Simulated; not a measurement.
**YbAl3 (Pm-3m): phonons up a ladder of methods**

Aim: how much do the phonons of YbAl3 (Pm-3m) hang on the functional and the potentials, and what does each cost?

Main program and level: unnamed code; DFT PBEsol, scalar-relativistic, plane waves, PAW; PAW set soft_1, in the first sound run; inputs show where later runs differ.

**1. Set-up**

Symmetry: Pm-3m, No. 221, cubic system. Conventional cell: a = 4.292 Å, b = 4.292 Å, c = 4.292 Å, α = 90.00°, β = 90.00°, γ = 90.00°. Nearest to Yb lie 12 Al at 3.03 Å. Nearest to Al lie 4 Yb at 3.03 Å and 8 Al at 3.03 Å. Farther neighbours are not listed.

**2. Bringing the structure to rest**

Harmonic phonons are second derivatives at a point where the forces vanish, and they are wanted at zero stress, so atoms and cell are relaxed first.

Input file input.yaml:

```yaml
crystal:
  lattice:
    - [4.2921, 0.0, 0.0]
    - [0.0, 4.2921, 0.0]
    - [0.0, 0.0, 4.2921]
  atoms:
    - { symbol: Yb, position: [0.0, 0.0, 0.0] }
    - { symbol: Al, position: [0.0, 0.5, 0.5] }
    - { symbol: Al, position: [0.5, 0.5, 0.0] }
    - { symbol: Al, position: [0.5, 0.0, 0.5] }
kpoints:
  mp_grid: { grid: [10, 10, 10] }
hamiltonian:
  xc: pbesol
  pseudopotentials: { kind: paw, paw: { folder: soft_1 }, xc_functional: pbe }
scf:
  occupations: { method: gaussian, width: 0.1 }
output:
  forces: true
  stress: true
  eigenvalues: true
  write_density: true
  write_potential: true
  elf: true
  volumetric_format: npy
relax:
  adjacent_minimum: "off"
  f_tol: 0.005
  max_steps: 80
  cell: { stress_tol: 0.05 }
```

Started as:

```
dft run input.yaml --threads 4 --pin off --max-ram 16384MiB --backend cpu --events-out ev --progress --plain --runs-dir out
```

Numbers of over 12 decimals in the logs are rounded to 6 here.

The log of the run:

```text
Engine: dft, aarch64-unknown-linux-gnu
Pseudopotentials: kind: paw
Pseudopotential: Yb, paw, valence charge 24, recommended cutoff 420 eV (normal), soft_1/Yb.paw
Pseudopotential: Al, paw, valence charge 3, recommended cutoff 420 eV (normal), soft_1/Al.paw
Functional definition: PBEsol
  exchange = pbesol_x
  correlation = pbesol_c
Crystal: 4 atoms, lattice volume = 79.070 Å³
Basis set: ecut = 420 eV, 1551 PW (Γ), exchange–correlation on 60×60×60 points (8 copies of the dense FFT grid, shifted against one another)
Bands: 21, of which v1, the nominal top of the filled ones, is band 17 counted from 1 (16 counted from 0)
Symmetry: 48 space group operations
Space group: Pm-3m (ITA 221), of the structure as read, at distance tolerance 4.3e-5 Å
k-points: 56 of 1000
Non-local potential: Yb, projectors of the file, l = 0: 3, l = 1: 2, l = 2: 2, l = 3: 3
Non-local potential: Al, projectors of the file, l = 0: 2, l = 1: 2, l = 2: 1
PAW form: soft (Blöchl's): semilocal exchange-correlation on the pseudo side does not see the compensation charge
PAW frozen core: Yb, regenerated for the run's functional, and the local potential with it (the file was generated under x = pbe(κ = 0.804, μ = 0.219515), c = pbe(β = 0.066725))
PAW frozen core: Al, regenerated for the run's functional, and the local potential with it (the file was generated under x = pbe(κ = 0.804, μ = 0.219515), c = pbe(β = 0.066725))
PAW one-centre angular grid: Yb, 590 points (default); XC on 64 Gauss nodes
PAW one-centre angular grid: Al, 110 points (default); XC on 64 Gauss nodes
Initial density: superposition of atomic densities (chi_scale 0.1, normalization cell)
Initial wavefunctions: pseudopotential atomic-orbital guess
Functional: x = pbesol(κ = 0.804, μ = 0.123457), c = pbesol(β = 0.046)
SCF iter   1: F=—  HF=-15252.223870 eV  |F-HF|=—  |Δ(HF+E_count)|=         —  Δρ=8.68e-2  dr2=4.42e0  ethr=3.10e-3  ⟨swp⟩=6.8  Hψ=6629  notcnv=0
preconditioner: auto → Kerker (q_TF=auto, 2.359 Å⁻¹)  [metal: Δε(μ)=0.029 eV  Ē_g=3.958 eV  σ=0.100 eV  W_gap=0.16  n_scr=18 (ndim 8)  ℏωp=20.9 eV  f_vac=0.000  D(μ)=6.54/eV (n_scr^D=80)]
SCF iter   2: F=—  HF=-15251.962855 eV  |F-HF|=—  |Δ(HF+E_count)|=   2.61e-1  Δρ=3.68e-2  dr2=8.36e-1  ethr=3.10e-3  ⟨swp⟩=2.0  Hψ=1786  notcnv=0
SCF iter   3: F=—  HF=-15251.842007 eV  |F-HF|=—  |Δ(HF+E_count)|=   1.21e-1  Δρ=8.82e-3  dr2=5.86e-2  ethr=2.53e-3  ⟨swp⟩=1.4  Hψ=1205  notcnv=0  defer=2
SCF iter   4: F=—  HF=-15251.833422 eV  |F-HF|=—  |Δ(HF+E_count)|=   8.58e-3  Δρ=1.64e-3  dr2=2.52e-3  ethr=1.78e-4  ⟨swp⟩=1.8  Hψ=1857  notcnv=0  defer=9
SCF iter   5: F=—  HF=-15251.832840 eV  |F-HF|=—  |Δ(HF+E_count)|=   5.82e-4  Δρ=5.03e-4  dr2=2.11e-4  ethr=7.63e-6  ⟨swp⟩=2.3  Hψ=2032  notcnv=0  defer=8
SCF iter   6: F=—  HF=-15251.832845 eV  |F-HF|=—  |Δ(HF+E_count)|=   5.01e-6  Δρ=1.95e-4  dr2=5.15e-5  ethr=6.39e-7  ⟨swp⟩=2.0  Hψ=1491  notcnv=0  defer=8
SCF iter   7: F=—  HF=-15251.832871 eV  |F-HF|=—  |Δ(HF+E_count)|=   2.59e-5  Δρ=9.45e-5  dr2=5.54e-6  ethr=1.56e-7  ⟨swp⟩=2.0  Hψ=1762  notcnv=0  defer=8
SCF iter   8: F=—  HF=-15251.832867 eV  |F-HF|=—  |Δ(HF+E_count)|=   3.33e-6  Δρ=6.93e-5  dr2=2.93e-6  ethr=1.68e-8  ⟨swp⟩=2.0  Hψ=2095  notcnv=0  defer=8
SCF iter   9: F=—  HF=-15251.832867 eV  |F-HF|=—  |Δ(HF+E_count)|=   2.20e-7  Δρ=1.50e-5  dr2=1.70e-7  ethr=8.88e-9  ⟨swp⟩=1.0  Hψ=1161  notcnv=0  defer=8
SCF iter  10: F=-15251.832867 eV  HF=-15251.832867 eV  |F-HF|=2.35e-9  |Δ(HF+E_count)|=   6.64e-9  Δρ=2.56e-6  dr2=3.70e-9  ethr=3.03e-10  ⟨swp⟩=12.4  Hψ=10074  notcnv=0
SCF 1 converged in 10 iterations: F = -15251.832867 eV  dr2 = 3.70e-9
  greatest PAW one-centre occupation: 0.998 electrons in one spin orbital (limit 2), on the Yb atom at site 0 (counted from 0), in its partial waves of l = 0
relax step   1: F+E_penalty+E_count = -15251.83286706 eV  Δ(F+E_penalty+E_count) = +0.000e0 eV  max|allowed force component| = 1.352e-30 eV/Å  Δτ_max = 0.0000 Å  P = -5.129 GPa  Ω = 79.070 Å³  (10 SCF iters, dr2 threshold 1.00e-7 eV, accepted)
Crystal: 4 atoms, lattice volume = 70.069 Å³
Basis set: ecut = 420 eV, 1357 PW (Γ), exchange–correlation on 60×60×60 points (8 copies of the dense FFT grid, shifted against one another)
Initial density: handed on by an earlier stage of this run
Initial wavefunctions: those handed on with the density
SCF iter   1: F=—  HF=-15252.040885 eV  |F-HF|=—  |Δ(HF+E_count)|=         —  Δρ=6.71e-2  dr2=2.42e0  ethr=3.10e-3  ⟨swp⟩=7.5  Hψ=6755  notcnv=0
preconditioner: auto → Kerker (q_TF=auto, 2.407 Å⁻¹)  [metal: Δε(μ)=0.012 eV  Ē_g=8.497 eV  σ=0.100 eV  W_gap=0.07  n_scr=18 (ndim 8)  ℏωp=24.7 eV  f_vac=0.000  D(μ)=4.75/eV (n_scr^D=56)]
SCF iter   2: F=—  HF=-15251.942129 eV  |F-HF|=—  |Δ(HF+E_count)|=   9.88e-2  Δρ=2.77e-2  dr2=4.32e-1  ethr=3.10e-3  ⟨swp⟩=1.7  Hψ=1736  notcnv=0
SCF iter   3: F=—  HF=-15251.918837 eV  |F-HF|=—  |Δ(HF+E_count)|=   2.33e-2  Δρ=1.39e-2  dr2=1.13e-1  ethr=1.31e-3  ⟨swp⟩=1.2  Hψ=1189  notcnv=0  defer=2
SCF iter   4: F=—  HF=-15251.911600 eV  |F-HF|=—  |Δ(HF+E_count)|=   7.24e-3  Δρ=3.05e-3  dr2=7.16e-3  ethr=3.43e-4  ⟨swp⟩=1.4  Hψ=1293  notcnv=0  defer=6
SCF iter   5: F=—  HF=-15251.910729 eV  |F-HF|=—  |Δ(HF+E_count)|=   8.71e-4  Δρ=2.74e-4  dr2=6.54e-5  ethr=2.17e-5  ⟨swp⟩=2.1  Hψ=1752  notcnv=0  defer=6
SCF iter   6: F=—  HF=-15251.910593 eV  |F-HF|=—  |Δ(HF+E_count)|=   1.35e-4  Δρ=6.06e-4  dr2=2.01e-4  ethr=1.98e-7  ⟨swp⟩=2.2  Hψ=2115  notcnv=0  defer=6
SCF iter   7: F=—  HF=-15251.910578 eV  |F-HF|=—  |Δ(HF+E_count)|=   1.56e-5  Δρ=1.96e-4  dr2=2.57e-5  ethr=1.98e-7  ⟨swp⟩=2.0  Hψ=1578  notcnv=0  defer=7
SCF iter   8: F=—  HF=-15251.910577 eV  |F-HF|=—  |Δ(HF+E_count)|=   1.27e-6  Δρ=1.79e-5  dr2=5.25e-7  ethr=7.78e-8  ⟨swp⟩=1.0  Hψ=1163  notcnv=0  defer=7
SCF iter   9: F=—  HF=-15251.910575 eV  |F-HF|=—  |Δ(HF+E_count)|=   1.85e-6  Δρ=1.59e-5  dr2=1.39e-7  ethr=1.21e-9  ⟨swp⟩=15.2  Hψ=14101  notcnv=0
SCF iter  10: F=-15251.910575 eV  HF=-15251.910575 eV  |F-HF|=1.38e-9  |Δ(HF+E_count)|=   1.34e-7  Δρ=1.93e-6  dr2=1.44e-9  ethr=4.22e-10  ⟨swp⟩=11.5  Hψ=11152  notcnv=0
SCF 2 converged in 10 iterations: F = -15251.910575 eV  dr2 = 1.44e-9
  Residual-converged pass: ⟨swp⟩=1.1  Hψ=1403  notcnv=0  max |occ|·‖R‖ = 7.0e-9 eV (tolerance 1.0e-8 eV)  dr2=1.44e-9  dr2_onsite=8.68e-10  max |Δocc| = 1.4e-11
relax step   2: F+E_penalty+E_count = -15251.91057463 eV  Δ(F+E_penalty+E_count) = -7.771e-2 eV  max|allowed force component| = 1.035e-30 eV/Å  Δτ_max = 0.0000 Å  P = +3.362 GPa  Ω = 70.069 Å³  energy of the carried Pulay correction = +2.036e-3 eV  (10 SCF iters, dr2 threshold 4.00e-7 eV, accepted)
Crystal: 4 atoms, lattice volume = 73.376 Å³
Basis set: ecut = 420 eV, 1365 PW (Γ), exchange–correlation on 60×60×60 points (8 copies of the dense FFT grid, shifted against one another)
iter 1 solved again at ethr=6.33e-4 eV; its pass at ethr=3.10e-3 eV (dr2=2.09e-1 eV) is discarded
SCF iter   1: F=—  HF=-15251.958259 eV  |F-HF|=—  |Δ(HF+E_count)|=         —  Δρ=1.94e-2  dr2=2.10e-1  ethr=6.33e-4  ⟨swp⟩=1.0  Hψ=8089  notcnv=0
preconditioner: auto → Kerker (q_TF=auto, 2.388 Å⁻¹)  [metal: Δε(μ)=0.038 eV  Ē_g=8.661 eV  σ=0.100 eV  W_gap=0.21  n_scr=18 (ndim 8)  ℏωp=24.1 eV  f_vac=0.000  D(μ)=2.19/eV (n_scr^D=18)]
SCF iter   2: F=—  HF=-15251.940903 eV  |F-HF|=—  |Δ(HF+E_count)|=   1.74e-2  Δρ=5.70e-3  dr2=1.86e-2  ethr=6.33e-4  ⟨swp⟩=1.7  Hψ=1296  notcnv=0
SCF iter   3: F=—  HF=-15251.938653 eV  |F-HF|=—  |Δ(HF+E_count)|=   2.25e-3  Δρ=9.86e-4  dr2=7.44e-4  ethr=5.62e-5  ⟨swp⟩=1.7  Hψ=1489  notcnv=0
SCF iter   4: F=—  HF=-15251.938529 eV  |F-HF|=—  |Δ(HF+E_count)|=   1.24e-4  Δρ=3.38e-4  dr2=9.43e-5  ethr=2.25e-6  ⟨swp⟩=2.0  Hψ=1968  notcnv=0
SCF iter   5: F=—  HF=-15251.938593 eV  |F-HF|=—  |Δ(HF+E_count)|=   6.37e-5  Δρ=7.83e-5  dr2=7.74e-6  ethr=2.86e-7  ⟨swp⟩=2.0  Hψ=2109  notcnv=0
SCF iter   6: F=—  HF=-15251.938590 eV  |F-HF|=—  |Δ(HF+E_count)|=   3.23e-6  Δρ=1.06e-4  dr2=6.85e-6  ethr=2.35e-8  ⟨swp⟩=2.2  Hψ=2238  notcnv=0
SCF iter   7: F=—  HF=-15251.938588 eV  |F-HF|=—  |Δ(HF+E_count)|=   1.26e-6  Δρ=1.78e-5  dr2=1.80e-7  ethr=1.21e-9  ⟨swp⟩=11.1  Hψ=11558  notcnv=0
SCF iter   8: F=-15251.938588 eV  HF=-15251.938588 eV  |F-HF|=2.75e-8  |Δ(HF+E_count)|=   3.09e-7  Δρ=5.70e-6  dr2=2.05e-8  ethr=5.47e-10  ⟨swp⟩=11.8  Hψ=11732  notcnv=0
SCF 3 converged in 8 iterations: F = -15251.938588 eV  dr2 = 2.05e-8
  Residual-converged pass: ⟨swp⟩=1.1  Hψ=1408  notcnv=0  max |occ|·‖R‖ = 7.1e-9 eV (tolerance 1.0e-8 eV)  dr2=2.05e-8  dr2_onsite=7.93e-8  max |Δocc| = 6.8e-13
relax step   3: F+E_penalty+E_count = -15251.93858792 eV  Δ(F+E_penalty+E_count) = -2.801e-2 eV  max|allowed force component| = 6.245e-31 eV/Å  Δτ_max = 0.0000 Å  P = -0.421 GPa  Ω = 73.376 Å³  energy of the carried Pulay correction = +1.260e-3 eV  (8 SCF iters, dr2 threshold 4.00e-7 eV, accepted)
[...]
relax step   4: F+E_penalty+E_count = -15251.93921377 eV  Δ(F+E_penalty+E_count) = -6.258e-4 eV  max|allowed force component| = 3.246e-31 eV/Å  Δτ_max = 0.0000 Å  P = -0.027 GPa  Ω = 72.993 Å³  energy of the carried Pulay correction = +1.348e-3 eV  (6 SCF iters, dr2 threshold 4.00e-7 eV, accepted)
Initial wavefunctions: pseudopotential atomic-orbital guess (no wavefunctions were taken with the density)
iter 1 solved again at ethr=6.54e-8 eV; its pass at ethr=3.10e-3 eV (dr2=2.16e-5 eV) is discarded
SCF iter   1: F=—  HF=-15251.938058 eV  |F-HF|=—  |Δ(HF+E_count)|=         —  Δρ=4.63e-5  dr2=3.10e-7  ethr=6.54e-8  ⟨swp⟩=4.7  Hψ=11618  notcnv=0
preconditioner: auto → Kerker (q_TF=auto, 2.390 Å⁻¹)  [metal: Δε(μ)=0.014 eV  Ē_g=8.571 eV  σ=0.100 eV  W_gap=0.08  n_scr=18 (ndim 8)  ℏωp=24.2 eV  f_vac=0.000  D(μ)=2.31/eV (n_scr^D=18)]
SCF iter   2: F=—  HF=-15251.938073 eV  |F-HF|=—  |Δ(HF+E_count)|=   1.45e-5  Δρ=4.56e-5  dr2=8.35e-7  ethr=9.39e-10  ⟨swp⟩=3.1  Hψ=2597  notcnv=0
SCF iter   3: F=—  HF=-15251.938072 eV  |F-HF|=—  |Δ(HF+E_count)|=   2.88e-7  Δρ=1.74e-5  dr2=1.85e-7  ethr=9.39e-10  ⟨swp⟩=2.0  Hψ=2115  notcnv=0
SCF iter   4: F=—  HF=-15251.938072 eV  |F-HF|=—  |Δ(HF+E_count)|=   3.09e-8  Δρ=5.19e-6  dr2=1.62e-8  ethr=5.61e-10  ⟨swp⟩=2.0  Hψ=1611  notcnv=0
SCF iter   5: F=—  HF=-15251.938072 eV  |F-HF|=—  |Δ(HF+E_count)|=   3.07e-9  Δρ=1.15e-6  dr2=2.90e-10  ethr=4.90e-11  ⟨swp⟩=2.7  Hψ=2079  notcnv=0
SCF iter   6: F=-15251.938072 eV  HF=-15251.938072 eV  |F-HF|=3.64e-12  |Δ(HF+E_count)|=  2.89e-10  Δρ=1.55e-7  dr2=1.21e-11  ethr=1.00e-12  ⟨swp⟩=7.4  Hψ=8996  notcnv=0
SCF 5 converged in 6 iterations: F = -15251.938072 eV  dr2 = 1.21e-11
relax step   5: F+E_penalty+E_count = -15251.93807238 eV  Δ(F+E_penalty+E_count) = +1.141e-3 eV  max|allowed force component| = 4.273e-31 eV/Å  Δτ_max = 0.0000 Å  P = -0.038 GPa  Ω = 72.993 Å³  stress off target by 3.78e-2 GPa  SCF on the basis re-selected at this cell (its energy is not comparable with the rows above)  (6 SCF iters)
basis re-selected at this cell: Δ(F+E_penalty+E_count) = +1.141e-3 eV, ΔP = -0.011 GPa vs the last step (what re-selecting the basis moved, of the pressure what is left beyond the Pulay correction that the steps carried, after the strain that the cell walked since its last selection, with what the two solves' SCF thresholds leave and, on support functions, any second-order correction that the steps lacked; it is no m [...]
SCF converged after 6 iterations
Free energy (F): -15251.938072 eV
Harris-Foulkes:  -15251.938072 eV  (|F-HF|=3.64e-12)
Internal energy: -15251.926502 eV  (E = F + TS)
E sigma→0 (E₀):  -15251.932287 eV
Entropy (-TS):   -0.011570 eV (-2.893 meV/atom)
Fermi energy:    10.168031 eV
--- Per-component energies (eV) ---
  E_band       = 47.391699
  E_kinetic    = 424.792288
  E_local      = -7495.877545  (includes V_loc(G=0)·N_el)
  E_nonlocal   = 964.352902
  E_hartree    = 3325.440438
  E_xc         = -277.311427
  E_vxc        = -281.775203  (∫ρ·V_xc dr)
  E_paw        = -8759.299111  (= ΣΔE_a)
  E_vpaw       = -214.981756  (= ΣTr[D̂ρ^β])
  E_aug_tail   = 0.000007  (compensation charges beyond the density's cutoff)
  E_ewald      = -3435.208689
  E_core_change = 1.184635  (= ΣΔE_core)
  E_smearing   = -0.011570  (= −TS)
  E_closure    = -0.000000  (closes the sum)
  Σ components = -15251.938072   (vs F -15251.938072, Δ=0.00e0)
--- Forces (eV/Å), atoms counted from 1 ---
  atom   1  Yb    -0.00000000    -0.00000000     0.00000000
  atom   2  Al    -0.00000000    -0.00000000    -0.00000000
  atom   3  Al     0.00000000    -0.00000000    -0.00000000
  atom   4  Al     0.00000000    -0.00000000     0.00000000
  max |Σ_I F_I| component: 6.57e-31 eV/Å
--- Stress (GPa, compression-positive) ---
       -0.037763       0.000000       0.000000
        0.000000      -0.037763      -0.000000
        0.000000      -0.000000      -0.037763
  P = ⅓ Tr σ = -0.0378 GPa (-0.378 kbar)
--- Band table (eV; the first three rows and the last of 56) ---
  k-point 0: bands = [... 13 lower, 9.7356, 9.9849, 9.9849, 9.9849, 11.8097, 12.9190, 12.9190, 12.9190]
  k-point 1: bands = [... 13 lower, 9.7335, 9.9655, 9.9655, 10.0201, 12.2679, 12.7182, 12.7182, 12.9727]
  k-point 2: bands = [... 13 lower, 9.7281, 9.9098, 9.9098, 10.2432, 12.3771, 12.3771, 13.1232, 13.2978]
  k-point 55: bands = [... 13 lower, 9.7318, 9.7691, 9.7691, 9.7691, 9.8046, 11.4617, 15.5320, 15.5320]
--- Relaxed structure (4 steps of the walk, 4 accepted, 1 SCFs on fresh bases) ---
  F+E_penalty+E_count = -15251.93807238 eV   max|allowed force component| = 4.273e-31 eV/Å   (the final SCF, on the basis selected at the relaxed cell)
  cell:  # Å, volume = 72.9926 Å³
    - [4.179198, 0, 0]
    - [0, 4.179198, 0]
    - [0, 0, 4.179198]
  atoms:
    - { symbol: Yb, position: [0, 0, 0] }
    - { symbol: Al, position: [0, 0.5, 0.5] }
    - { symbol: Al, position: [0.5, 0.5, 0] }
    - { symbol: Al, position: [0.5, 0, 0.5] }
```

Run time: 11 s. Hardware: 4 threads of Arm Neoverse V2, shared host; peak memory 0.43 GiB; 39 s of CPU time.

The steps of the relaxation:

```csv
step,energy less that of the first step (eV),largest force component (eV/Å),pressure (GPa),volume (Å³)
1,0.0000,0.0000,-5.13,79.07
2,-0.0777,0.0000,3.36,70.07
3,-0.1057,0.0000,-0.42,73.38
4,-0.1063,0.0000,-0.03,72.99
5*,-0.1052,0.0000,-0.04,72.99
```

Relaxation steps marked * repeat the geometry before them on a plane-wave basis chosen anew for their cell, so energy and pressure can jump there.

The run keeps the 48 symmetry operations that it works with, so distortions that break them were not tested.

```csv
"conventional cell, symmetrised",before,after,change
a (Å),4.292,4.179,-2.6 %
b (Å),4.292,4.179,-2.6 %
c (Å),4.292,4.179,-2.6 %
volume (Å³/atom),19.77,18.25,-7.7 %
```

This step gave:

| Property | Result |
| --- | --- |
| pressure | -0.03776 GPa |
| volume per atom | 18.25 Å³ |
| gap on the k-mesh | 0 eV |

Valence density in the ac plane at fractional y = 0.000, with atoms of Yb and Al within 0.2 Å of it. It is the smooth field of the valence electrons, not physical close to the nuclei.

Values in e/Å³, 14 rows by 14 columns, each cell a mean:
```
30 16  3  1  0  0  0  0  0  0  0  1  7 20
 9  6  2  1  0  0  0  0  0  0  0  1  3  7
 1  1  0  0  0  0  0  0  0  0  0  0  1  1
 0  0  0  0  0  0  0  0  0  0  0  0  0  0
 0  0  0  0  0  0  0  0  0  0  0  0  0  0
 0  0  0  0  0  0  0  0  0  0  0  0  0  0
 0  0  0  0  0  0  0  0  0  0  0  0  0  0
 0  0  0  0  0  0  0  0  0  0  0  0  0  0
 0  0  0  0  0  0  0  0  0  0  0  0  0  0
 0  0  0  0  0  0  0  0  0  0  0  0  0  0
 1  1  0  0  0  0  0  0  0  0  0  0  1  1
 4  3  1  0  0  0  0  0  0  0  0  0  2  3
23 13  3  1  0  0  0  0  0  0  0  1  6 16
44 23  4  1  0  0  0  0  0  0  0  1  9 30
```
Columns run along a (4.2 Å), rows up along c (4.2 Å). Atoms in or near the plane, at fractional coordinates: Yb at (0.00, 0.00), Al at (0.50, 0.50).

ELF in the ac plane at fractional y = 0.000, with atoms of Yb and Al within 0.2 Å of it. It is the smooth field of the valence electrons, not physical close to the nuclei.

Ten even steps from '_' (0.05) to '@' (0.73), each cell a mean:
```
**@@@@==__..==++--....**@@%%
@@@@##::__--**##++::..==%%@@
**++::..::++%%@@##++....==**
......::++##%%@@%%##==......
__..--++##**----==**##++::..
--==**%%##--______==%%##++--
++**##@@##::::%%__--@@@@##++
==++##%%##::__::__--%%%%**==
....==**##++::::--**##++--..
____..--**##########++::____
++==::..--**%%@@%%++::..::==
@@%%++::..==####**--..::##@@
%%@@%%==__..++**==....++@@@@
--%%@@++__..==++--__..**@@**
```
Columns run along a (4.2 Å), rows up along c (4.2 Å). Atoms in or near the plane, at fractional coordinates: Yb at (0.00, 0.00), Al at (0.50, 0.50).

Electrostatic potential energy in the ac plane at fractional y = 0.000, with atoms of Yb and Al within 0.2 Å of it. With pseudopotentials it is smooth inside the atoms' cores, unlike the true potential.

Ten even steps from '_' (-50 eV) to '@' (13 eV), each cell a mean:
```
____::**@@@@@@@@@@@@%%++..__
__..==##@@@@@@@@@@@@%%**::..
==++##%%@@@@@@@@@@@@@@%%**++
%%%%@@@@@@%%%%%%%%%%@@@@%%%%
@@@@@@@@%%######**##%%@@@@@@
@@@@@@@@####%%@@##**%%@@@@@@
@@@@@@@@####@@@@@@##%%@@@@@@
@@@@@@@@####@@@@%%##%%@@@@@@
@@@@@@@@%%##########%%@@@@@@
%%@@@@@@%%%%######%%@@@@@@@@
++**%%%%@@@@@@@@@@@@@@%%##**
::::++%%@@@@@@@@@@@@@@##==::
____::**@@@@@@@@@@@@%%++..__
____::++%%@@@@@@@@@@%%==____
```
Columns run along a (4.2 Å; values clipped at the 3rd and 97th percentile), rows up along c (4.2 Å). Atoms in or near the plane, at fractional coordinates: Yb at (0.00, 0.00), Al at (0.50, 0.50).

In this step the volume went from 19.77 to 18.25 Å³/atom.

**3. Tight relaxation**

Phonons need a cell at rest on their own settings, so the relaxation is repeated with tight tolerances on forces and stress, using the mesh and the filling of the phonon run that follows.

Input file input.yaml:

```yaml
crystal:
  lattice:
    - [4.1791978081, 0.0, 0.0]
    - [0.0, 4.1791978081, 0.0]
    - [0.0, 0.0, 4.1791978081]
  atoms:
    - { symbol: Yb, position: [0.0, 0.0, 0.0] }
    - { symbol: Al, position: [0.0, 0.5, 0.5] }
    - { symbol: Al, position: [0.5, 0.5, 0.0] }
    - { symbol: Al, position: [0.5, 0.0, 0.5] }
kpoints:
  mp_grid: { grid: [12, 12, 12] }
hamiltonian:
  xc: pbesol
  pseudopotentials: { kind: paw, paw: { folder: soft_1 }, xc_functional: pbe }
scf:
  occupations: { method: methfessel_paxton, width: 0.2 }
output:
  forces: true
  stress: true
  eigenvalues: true
relax:
  adjacent_minimum: "off"
  f_tol: 0.001
  max_steps: 60
  cell: { stress_tol: 0.01 }
```

The log of the run:

```text
[...]
Crystal: 4 atoms, lattice volume = 72.993 Å³
Basis set: ecut = 420 eV, 1365 PW (Γ), exchange–correlation on 60×60×60 points (8 copies of the dense FFT grid, shifted against one another)
Bands: 21, of which v1, the nominal top of the filled ones, is band 17 counted from 1 (16 counted from 0)
Symmetry: 48 space group operations
[...]
k-points: 84 of 1728
[...]
k-point 83: bands = [... 13 lower, 9.9040, 9.9341, 9.9341, 9.9341, 9.9778, 11.5147, 15.6068, 15.6068]
--- Relaxed structure (3 steps of the walk, 3 accepted, 1 SCFs on fresh bases) ---
[...]
cell:  # Å, volume = 72.7961 Å³
    - [4.175445, 0, 0]
    - [0.0, 4.175445, 0]
    - [0, 0, 4.175445]
  atoms:
    - { symbol: Yb, position: [0, 0, 0] }
    - { symbol: Al, position: [0, 0.5, 0.5] }
    - { symbol: Al, position: [0.5, 0.5, 0] }
    - { symbol: Al, position: [0.5, 0, 0.5] }
[key lines of the parts left out:]
SCF converged after 6 iterations
Free energy (F): -15251.917709 eV
Fermi energy:    10.153758 eV
P = ⅓ Tr σ = -0.0011 GPa (-0.011 kbar)
```

The job ended after 9.8 s (4 threads; peak memory 0.43 GiB).

Little changed from the start: no atom moved by 0.005 Å and no cell edge by 0.1 %.

This step gave:

```yaml
pressure: -0.001053 GPa
volume_per_atom: 18.20 Å³
```

The forces vanish by symmetry and the pressure is -0.001 GPa, within the tolerances set. The cell now holds 18.20 Å³/atom.

(Continued in part 2 of 2.)

[Logs are printed without paths, hosts, clocks, repeated set-up lines and the standing remarks that a program may print on its own settings, such as how far it seeks lower states.]

[Hosts, paths, dates, database ids (printed as entryN), source tags and the programs' standing remarks are cut or masked in the printed files.]
